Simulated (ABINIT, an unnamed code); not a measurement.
# Do two plane-wave codes agree on MgS (F-43m)?, part 2 of 2

Aim: repeat a many-body step on MgS (F-43m) in a second program.

ABINIT 10.8.3.22 (patched build) and the unnamed code; LDA and many-body steps on it, plane waves. Known limits of the many-body steps: not at the basis limit; coarse k mesh.

So far. Step 3 (Screening, 4×4×4 mesh, 38 bands, screening to 114.3 eV): Local fields lower ε∞ by 15 %. On a Γ-centred mesh this coarse the value itself is usually too large, while a short band sum pulls it down. Step 4 (ABINIT, norm-conserving, Godby-Needs plasmon pole): The gap on the mesh goes from 3.17 eV to 4.93 eV, a correction of +1.76 eV.

## Step 6: ABINIT, norm-conserving, contour deformation

This step: G0W0 on LDA, plane waves, norm-conserving pseudopotentials.

Contents of run.abi:

```
acell 3*1.0 Angstrom
rprim 
  -0.000000000000 2.833120046800 2.833120046800
  2.833120046800 -0.000000000000 2.833120046800
  2.833120046800 2.833120046800 -0.000000000000
ntypat 2
znucl 12 16
natom 2
typat 1 2
xred 
  0.000000000000 0.000000000000 0.000000000000
  0.750000000000 0.750000000000 0.750000000000
pp_dirpath "pseudos"
pseudos "Mg.upf, S.upf"
ecut 38
ngkpt 4 4 4
nshiftk 1
shiftk 0 0 0
kptopt 1
chksymbreak 0
istwfk *1
occopt 1
irdwfk 1
optdriver 4
nband 38
gwcalctyp 2
ecutsigx 38
symsigma 1
nkptgw 1
kptgw 
  0.0000000000 0.0000000000 0.0000000000
bdgw 
  6 12
ecuteps 4.2
irdscr 1
indata_prefix "in"
outdata_prefix "out"
tmpdata_prefix "tmp"
```

The run is started by

```
> abinit run.abi > log
```

Numbers of over 12 decimals in the logs are rounded to 6 here.

Output:

```text
.Version 10.8.3.22 of ABINIT. v10.8.2 released Aug 2026.

 Symmetries : space group F-4 3 m (#216); Bravais cF (face-center cubic)
[... echo of the input left out ...]
== DATASET  1 ==================================================================
-   mpi_nproc: 1, omp_nthreads: -1 (-1 if OMP is not activated)

--- !DatasetInfo
iteration_state: {dtset: 1, }
dimensions: {natom: 2, nkpt: 8, mband: 38, nsppol: 1, nspinor: 1, nspden: 1, mpw: 3479, }
cutoff_energies: {ecut:  38.0, pawecutdg:  -1.0, }
electrons: {nelect:   1.60000000E+01, charge:   0.00000000E+00, occopt:   1.00000000E+00, tsmear:   1.00000000E-02, }

 SIGMA: Calculation of the GW corrections

 Based on a program developped by R.W. Godby, V. Olevano, G. Onida, and L. Reining.
 Incorporated in ABINIT by V. Olevano, G.-M. Rignanese, and M. Torrent.
.Using double precision arithmetic ; gwpc =  8

[... cell and pseudopotentials left out ...]
--------------------------------------------------------------------------------

 ==== K-mesh for the wavefunctions ====
 Number of points in the irreducible wedge :     8
[... list of points left out ...]
 Together with 24 symmetry operations and time-reversal symmetry
 yields    64 points in the full Brillouin Zone.

 ==== Q-mesh for screening function ====
 Number of points in the irreducible wedge :     8
[... list of points left out ...]
 Together with 24 symmetry operations and time-reversal symmetry
 yields    64 points in the full Brillouin Zone.

 vcoul_init : cutoff-mode = AUXILIARY_FUNCTION
 q-points for optical limit:   1
     1)      0.000010    0.000020    0.000030
 setmesh: FFT mesh size selected  =    45x   45x   45
          total number of points  =        91125

 Number of electrons calculated from density =   16.0000; Expected =   16.0000
[...]
number of symmetry operations                      24
 number of k-points in BZ                           64
 number of q-points in BZ                           64
 number of frequencies for dSigma/dE                 9
 frequency step for dSigma/dE [eV]                0.25
 number of omega for Sigma on real axis              0
 max omega for Sigma on real axis  [eV]           0.00
 zcut for avoiding poles [eV]                     0.10

 EPSILON^-1 parameters (SCR file):
 dimension of the eps^-1 matrix on file            137
 dimension of the eps^-1 matrix used               137
 number of plane-waves for wavefunctions          3479
 number of bands                                    38
 number of q-points in IBZ                           8
 number of frequencies                              24
 number of real frequencies                         16
 number of imag frequencies                          8

 matrix elements of self-energy operator (all in [eV])

 Perturbative Calculation

--- !SelfEnergy_ee
iteration_state: {dtset: 1, }
kpoint     : [   0.000,    0.000,    0.000, ]
spin       : 1
KS_gap     :    3.165
QP_gap     :    4.904
Delta_QP_KS:    1.739
data: !SigmaeeData |
     Band     E0 <VxcDFT>   SigX SigC(E0)      Z dSigC/dE  Sig(E)    E-E0       E
        6   1.305 -12.870 -16.221   2.259   0.761  -0.314 -13.701  -0.831   0.474
        6   0.000   0.000   0.000   0.000   0.000   0.000   0.000   0.000   0.000
        7   1.305 -12.870 -16.221   2.259   0.761  -0.314 -13.701  -0.831   0.474
[...]
12   9.041 -10.175  -4.841  -3.549   0.788  -0.269  -8.769   1.406  10.447
       12   0.000   0.000   0.000  -0.001   0.000   0.000  -0.001  -0.001  -0.001

== END DATASET(S) ==============================================================
================================================================================

 -outvars: echo values of variables after computation  --------
           etotal      0.0000000000E+00
            nband          38
             nkpt           8
          spgroup         216
 [... the other variables as echoed above ...]

 Calculation completed.
```

This step gave:

```yaml
g0w0_gap_on_the_points_computed: 4.904 eV
starting_gap_on_the_mesh: 3.165 eV
k_of_the_valence_top: 0, 0, 0
k_of_the_conduction_bottom: 0, 0, 0
z_at_the_valence_top: 0.761
z_at_the_conduction_bottom: 0.805
least_direct_g0w0_gap_on_the_computed_points: 4.904 eV
```

Against G0W0 in ABINIT (4×4×4 mesh, 38 bands, screening to 114.3 eV, Godby-Needs plasmon pole), the gap moves by −0.022 eV.

## Step 7: unnamed code, norm-conserving, Godby-Needs plasmon pole

This step: unnamed code; G0W0 on LDA, plane waves, norm-conserving pseudopotentials.

Now the one-shot GW correction: screening in the RPA, then the self-energy of the levels asked for.

Contents of input.yaml:

```yaml
crystal:
  lattice:
    - [0.0, 2.8331200468, 2.8331200468]
    - [2.8331200468, 0.0, 2.8331200468]
    - [2.8331200468, 2.8331200468, 0.0]
  atoms:
    - { symbol: Mg, position: [0.0, 0.0, 0.0] }
    - { symbol: S, position: [0.75, 0.75, 0.75] }
kpoints:
  mp_grid: { grid: [4, 4, 4] }
hamiltonian:
  xc: lda
  pseudopotentials: { kind: nc, accuracy: standard }
scf:
  occupations: { method: fixed }
gw:
  n_empty_bands: 30
  ecut_chi: 114.29
  qp_bands: [v2, c2]
  qp_kpoints: [[0.0, 0.0, 0.0]]
  screening: { model: godby_needs }
  pair_densities: pseudo
  plasmon_pole_fit_frequency: 22.0244
basis:
  ecutwfc: 1034.03
```

The run is started by

```
> dft run input.yaml --threads 1 --pin off --max-ram 1382MiB --backend cpu --events-out ev --progress --plain --runs-dir out
```

Output:

```text
Warning: basis.ecutwfc = 1034.03 eV is below the records' recommended 1142.878222 eV, and the density's cutoff is lower with it unless basis.ecutrho_ratio is high enough to keep the records' density cutoff: compare with a run at a higher cutoff
Engine: dft, aarch64-unknown-linux-gnu
Pseudopotentials: kind: nc
Pseudopotential: Mg, nc, valence charge 10, recommended cutoff 1142.878222 eV (normal), Mg.nc.paw (PseudoDojo's, or run here from an input of PseudoDojo's; its table is named by hamiltonian.pseudopotentials.accuracy)
Pseudopotential: S, nc, valence charge 6, recommended cutoff 734.707429 eV (normal), S.nc.paw (PseudoDojo's, or run here from an input of PseudoDojo's; its table is named by hamiltonian.pseudopotentials.accuracy)
Functional definition: SPW92
  exchange = slater_x
  correlation = pw_c
Crystal: 2 atoms, lattice volume = 45.480 Å³
Basis set: ecut = 1034.03 eV, 3479 PW (Γ)
Bands: 12, of which v1, the nominal top of the filled ones, is band 8 counted from 1 (7 counted from 0)
Symmetry: 24 space group operations
Space group: F-43m (ITA 216), of the structure as read, at distance tolerance 3.6e-5 Å
k-points: 8 of 64 (time reversal used)
Non-local potential: Mg, projectors of the file, l = 0: 2, l = 1: 2
Non-local potential: S, projectors of the file, l = 0: 2, l = 1: 2, l = 2: 2
Initial density: superposition of atomic densities (chi_scale 0.1, normalization cell, long waves kept (reshape's long-wave potential 0.00 eV rms))
Initial wavefunctions: pseudopotential atomic-orbital guess
Functional: x = slater, c = lda
SCF iter   1: F=—  HF=-1917.061818 eV  |F-HF|=—  |Δ(HF+E_count)|=         —  Δρ=4.36e-2  dr2=6.56e-1  ethr=3.10e-3  ⟨swp⟩=5.0  Hψ=544  notcnv=0  defer=10
preconditioner: auto → none  [insulator: Δε(μ)=3.435 eV  Ē_g=11.147 eV  n_scr=14 (ndim 8)  ℏωp=15.6 eV  f_vac=0.000  ε∞_Penn≈3.0]
SCF iter   2: F=—  HF=-1916.838711 eV  |F-HF|=—  |Δ(HF+E_count)|=   2.23e-1  Δρ=1.60e-2  dr2=7.02e-2  ethr=3.10e-3  ⟨swp⟩=3.0  Hψ=241  notcnv=0  defer=16
SCF iter   3: F=—  HF=-1916.822642 eV  |F-HF|=—  |Δ(HF+E_count)|=   1.61e-2  Δρ=4.75e-3  dr2=6.99e-3  ethr=4.39e-4  ⟨swp⟩=3.4  Hψ=184  notcnv=0  defer=13
SCF iter   4: F=—  HF=-1916.821655 eV  |F-HF|=—  |Δ(HF+E_count)|=   9.87e-4  Δρ=1.24e-3  dr2=2.50e-4  ethr=4.37e-5  ⟨swp⟩=2.2  Hψ=138  notcnv=0  defer=13
SCF iter   5: F=—  HF=-1916.821680 eV  |F-HF|=—  |Δ(HF+E_count)|=   2.48e-5  Δρ=7.85e-5  dr2=1.47e-6  ethr=1.56e-6  ⟨swp⟩=2.0  Hψ=118  notcnv=0  defer=13
SCF iter   6: F=-1916.821680 eV  HF=-1916.821680 eV  |F-HF|=5.27e-9  |Δ(HF+E_count)|=   3.70e-7  Δρ=1.29e-5  dr2=4.04e-8  ethr=6.25e-10  ⟨swp⟩=6.6  Hψ=551  notcnv=0
SCF 1 converged in 6 iterations: F = -1916.821680 eV  dr2 = 4.04e-8
NSCF: frozen V_eff on 8 k-points
G₀W₀ screening: q 1/8
[... further progress lines ...]
NSCF: frozen V_eff on 1 k-points
SCF converged after 6 iterations
Free energy (F): -1916.821680 eV
Harris-Foulkes:  -1916.821680 eV  (|F-HF|=5.27e-9)
Internal energy: -1916.821680 eV  (E = F + TS)
E sigma→0 (E₀):  -1916.821680 eV
Fermi energy:    2.902856 eV
--- Per-component energies (eV) ---
  E_band       = -372.846165
  E_kinetic    = 1026.222297
  E_local      = -1971.345456  (includes V_loc(G=0)·N_el)
  E_nonlocal   = -452.798535
  E_hartree    = 692.050705
  E_xc         = -296.368544
  E_vxc        = -359.029270  (∫ρ·V_xc dr)
  E_ewald      = -914.582148
  E_smearing   = -0.000000  (= −TS)
  E_closure    = -0.000000  (closes the sum)
  Σ components = -1916.821680   (vs F -1916.821680, Δ=0.00e0)
--- Band table (eV; the first three rows and the last of 8) ---
  k-point 0: bands = [... 4 lower, -8.3465, 2.9029, 2.9029, 2.9029, 6.0603, 10.6304, 10.6304, 10.6304]
  k-point 1: bands = [... 4 lower, -8.0248, 0.9895, 2.7249, 2.7249, 7.6031, 10.4599, 10.8540, 10.8540]
  k-point 2: bands = [... 4 lower, -7.6460, -0.3059, 2.5685, 2.5685, 7.7436, 10.3390, 10.3390, 11.2551]
  k-point 7: bands = [... 4 lower, -7.4108, 0.5411, 1.0237, 1.5351, 8.2423, 10.5988, 10.8788, 11.1910]
--- G₀W₀: ω_p = 22.0244 eV, 64 q-points, 30 empty bands' worth ---
  eigenvalues of the whole cell's RPA ε∞ on this k-mesh (on a slab, of 1 + 4πα/V) = 4.3802, 4.3802, 4.3802; static W/v taken at q = 0 is 0.228302
  GN-PPA: 202200/999523 pairs with Re ω̃² < 0 across q-mesh
  bands read: the sum over 38 bands ends inside a degenerate multiplet in 2 slots, whose members it reads at an even weight; the widest, k=0: bands 37 to 39 (counted from 1) at 2/3 each
    ik  band        ε_KS         Σx   Σc(E_QP)       V_xc       Z   E_QP_lin       E_QP  E_QP is
     0     7      2.9029   -16.3291     2.5720   -12.8664  0.7776     2.0053     2.0120  root
     0     8      2.9029   -16.3291     2.5720   -12.8664  0.7776     2.0053     2.0120  root
     0     9      6.0603    -5.0741    -3.4239    -9.3630  0.8159     6.9309     6.9253  root
     0    10     10.6304    -4.8480    -3.9544   -10.1748  0.8051    12.0142    12.0028  root
```

Wall time 7.3 s (1 thread); peak memory 0.29 GiB.

Reading the cycles: dr2 is the Hartree energy of the density residual (eV), the measure of convergence; HF is the Harris–Foulkes estimate of the energy, which meets the free energy F at convergence.

This step gave:

| Property | Result |
| --- | --- |
| G0W0 gap on the points computed | 4.913 eV |
| starting gap on the mesh | 3.157 eV |
| Z at the valence top | 0.7776 |
| Z at the conduction bottom | 0.8159 |
| k of the valence top | 0, 0, 0 |
| k of the conduction bottom | 0, 0, 0 |
| gap by the linearised equation | 4.926 eV |

Against G0W0 in ABINIT (4×4×4 mesh, 38 bands, screening to 114.3 eV, Godby-Needs plasmon pole), the gap moves by −0.013 eV.

## Step 8: unnamed code, PAW, contour deformation

This step: G0W0 on LDA, plane waves, PAW.

input.yaml, the sections that differ from step 7:

```yaml
hamiltonian:
  xc: lda
gw:
  n_empty_bands: 30
  ecut_chi: 114.29
  qp_bands: [v2, c2]
  qp_kpoints: [[0.0, 0.0, 0.0]]
  screening: { model: contour_deformation }
# crystal, kpoints, scf: as in step 7
# basis: removed
```

Output:

```text
[...]
Crystal: 2 atoms, lattice volume = 45.480 Å³
Basis set: ecut = 420 eV, 893 PW (Γ)
Bands: 12, of which v1, the nominal top of the filled ones, is band 8 counted from 1 (7 counted from 0)
Symmetry: 24 space group operations
[...]
k-points: 8 of 64 (time reversal used)
[...]
SCF iter   1: F=—  HF=-2773.982953 eV  |F-HF|=—  |Δ(HF+E_count)|=         —  Δρ=5.67e-3  dr2=9.51e-3  ethr=1.77e-3  ⟨swp⟩=5.0  Hψ=517  notcnv=0  defer=12
[...]
SCF iter   6: F=-2773.975953 eV  HF=-2773.975953 eV  |F-HF|=4.05e-11  |Δ(HF+E_count)|=   4.26e-8  Δρ=3.11e-6  dr2=3.24e-9  ethr=6.25e-10  ⟨swp⟩=5.2  Hψ=414  notcnv=0
SCF 1 converged in 6 iterations: F = -2773.975953 eV  dr2 = 3.24e-9
[...]
NSCF: frozen V_eff on 8 k-points
G₀W₀ screening: q 1/8
[... further progress lines ...]
[...]
SCF converged after 6 iterations
Free energy (F): -2773.975953 eV
[...]
Internal energy: -2773.975953 eV  (E = F + TS)
E sigma→0 (E₀):  -2773.975953 eV
Fermi energy:    2.912889 eV
[...]
--- Band table (eV; the first three rows and the last of 8) ---
  k-point 0: bands = [... 4 lower, -8.3328, 2.9129, 2.9129, 2.9129, 6.0773, 10.6389, 10.6389, 10.6389]
  k-point 1: bands = [... 4 lower, -8.0106, 1.0023, 2.7360, 2.7360, 7.6183, 10.4688, 10.8574, 10.8574]
  k-point 2: bands = [... 4 lower, -7.6315, -0.2918, 2.5804, 2.5804, 7.7552, 10.3394, 10.3394, 11.2634]
  k-point 7: bands = [... 4 lower, -7.3961, 0.5559, 1.0358, 1.5489, 8.2438, 10.6072, 10.8751, 11.1969]
--- G₀W₀: contour deformation, 6 samples at zero and on the imaginary axis and 2 off it, 64 q-points, 30 empty bands' worth ---
[...]
0     7      2.9129   -18.1297     2.5308   -15.0276  0.7641     2.3371     2.3417  root
     0     8      2.9129   -18.1297     2.5308   -15.0276  0.7641     2.3371     2.3417  root
     0     9      6.0773    -6.5224    -3.4147   -10.9003  0.8068     7.0517     7.0405  root
     0    10     10.6389    -5.2644    -3.9906   -10.5890  0.7904    12.0054    11.9729  root
```

Run time: 3.5 s. Hardware: 1 thread; peak memory 0.26 GiB.

Numbers from this step:

* G0W0 gap on the points computed: 4.699 eV
* starting gap on the mesh: 3.164 eV
* Z at the valence top: 0.7641
* Z at the conduction bottom: 0.8068
* k of the valence top: 0, 0, 0
* k of the conduction bottom: 0, 0, 0
* gap by the linearised equation: 4.715 eV

Against G0W0 in ABINIT (4×4×4 mesh, 38 bands, screening to 114.3 eV, contour deformation), the gap moves by −0.205 eV.

## Step 9: unnamed code, norm-conserving, contour deformation

This step: G0W0 on LDA, plane waves, norm-conserving pseudopotentials.

input.yaml: that of step 8 with these lines changed.

```diff
@@ -12,2 +12,3 @@
   xc: lda
+  pseudopotentials: { kind: nc, accuracy: standard }
 scf:
@@ -20 +21,4 @@
   screening: { model: contour_deformation }
+  pair_densities: pseudo
+basis:
+  ecutwfc: 1034.03
```

Output:

```text
[...]
Crystal: 2 atoms, lattice volume = 45.480 Å³
Basis set: ecut = 1034.03 eV, 3479 PW (Γ)
Bands: 12, of which v1, the nominal top of the filled ones, is band 8 counted from 1 (7 counted from 0)
Symmetry: 24 space group operations
[...]
k-points: 8 of 64 (time reversal used)
[...]
k-point 7: bands = [... 4 lower, -7.4108, 0.5411, 1.0237, 1.5351, 8.2423, 10.5988, 10.8788, 11.1910]
[...]
0     7      2.9029   -16.3291     2.5883   -12.8664  0.7626     2.0170     2.0284  root
     0     8      2.9029   -16.3291     2.5883   -12.8664  0.7626     2.0170     2.0284  root
     0     9      6.0603    -5.0741    -3.4227    -9.3630  0.8061     6.9354     6.9264  root
     0    10     10.6304    -4.8480    -3.9879   -10.1748  0.7903    12.0019    11.9692  root
[key lines of the parts left out:]
SCF converged after 6 iterations
Free energy (F): -1916.821680 eV
Fermi energy:    2.902856 eV
```

It took 7.8 s on 1 thread; peak memory 0.27 GiB.

This step gave:

- G0W0 gap on the points computed: 4.898 eV
- starting gap on the mesh: 3.157 eV
- k of the valence top: 0, 0, 0
- k of the conduction bottom: 0, 0, 0
- gap by the linearised equation: 4.918 eV

Against G0W0 in ABINIT (4×4×4 mesh, 38 bands, screening to 114.3 eV, contour deformation), the gap moves by −0.006 eV.

## Step 10: Side by side

Times are wall times on the hardware named with each run, good to a factor of about two. A run's time includes the screening step that it read.

```
                                              run   mesh  bands  screening cutoff (eV)  DFT gap (eV)  gap on the mesh (eV)  direct (eV)  ε∞ used   time
ABINIT, norm-conserving, Godby-Needs plasmon pole  4×4×4     38                  114.3         3.165                 4.926        4.926     4.37      -
     ABINIT, norm-conserving, contour deformation  4×4×4     38                  114.3         3.165                 4.904        4.904     4.40      -
unnamed code, norm-conserving, Godby-Needs plasmon pole  4×4×4     38                 114.29         3.157                 4.913            -     4.38  7.3 s
                unnamed, PAW, contour deformation  4×4×4     38                 114.29         3.164                 4.699            -     4.38  3.5 s
    unnamed, norm-conserving, contour deformation  4×4×4     38                 114.29         3.157                 4.898            -     4.38  7.8 s
```

## Step 11: Summary of results

| Property | Result |
| --- | --- |
| ABINIT, norm-conserving, Godby-Needs plasmon pole | 4.926 eV |
| ABINIT, norm-conserving, contour deformation | 4.904 eV |
| unnamed code, norm-conserving, Godby-Needs plasmon pole | 4.913 eV |
| unnamed code, PAW, contour deformation | 4.699 eV |
| unnamed code, norm-conserving, contour deformation | 4.898 eV |
| known limits | not at the basis limit; coarse k mesh |

unnamed code, norm-conserving, Godby-Needs plasmon pole lies −0.013 eV from ABINIT, norm-conserving, Godby-Needs plasmon pole; the starts differ by −0.008 eV and the shifts by −0.005 eV. The unnamed code solves the quasiparticle equation for its root while ABINIT linearises it; linearised, the unnamed code gives 4.926 eV, −0.0004 eV from ABINIT. The unnamed code, PAW, contour deformation lies −0.205 eV from ABINIT, norm-conserving, contour deformation; the starts differ by −0.001 eV and the shifts by −0.204 eV. The unnamed code solves the quasiparticle equation for its root while ABINIT linearises it; linearised, the unnamed code gives 4.715 eV, −0.189 eV from ABINIT. The unnamed code, norm-conserving, contour deformation lies −0.006 eV from ABINIT, norm-conserving, contour deformation; the starts differ by −0.008 eV and the shifts by +0.002 eV. The unnamed code solves the quasiparticle equation for its root while ABINIT linearises it; linearised, the unnamed code gives 4.918 eV, +0.014 eV from ABINIT. Rows with PAW differ in potentials and in the treatment of core-valence exchange; only pairs with norm-conserving files and the same frequency model test the programs themselves. The unnamed code builds its density on the GW mesh itself and its time holds the whole chain; ABINIT read a density from a denser mesh. Bands and cutoff are finite, so the gap is not at the basis limit. The miss can reach some tenths of an eV and take either sign; the mesh is an error of its own. In the G0W0 runs levels were corrected at 1 k point alone, so a gap called «on the mesh» is the least over those, and an edge elsewhere would be missed. The 4×4×4 mesh is coarse for this cell (its supercell is 16 Å along the shortest edge). The RPA ε∞ on it, from the LDA start, is 4.38; such meshes misread the long-range screening, most where the gap is narrow.

[Paths, hosts, dates, memory and timing lines, banners, echoed tables and standing remarks are left out of the program output.]

[Logs are printed without paths, hosts, clocks, repeated set-up lines and the standing remarks that a program may print on its own settings, such as how far it seeks lower states.]

[Runs of the session that timed out or met a known fault of the program may be left out.]

[Hosts, paths, dates, database ids (printed as entryN), source tags and the programs' standing remarks are cut or masked in the printed files.]

[G0W0 gaps are taken among the corrected bands and points alone; a level outside them can change the order at an edge.]

[Where the unnamed code stands beside ABINIT at settings called matched, ABINIT's density can come from a denser mesh and the files from another edition; pairs whose starting gaps differed by over 0.03 eV were left out, so agreement reads better than it is.]
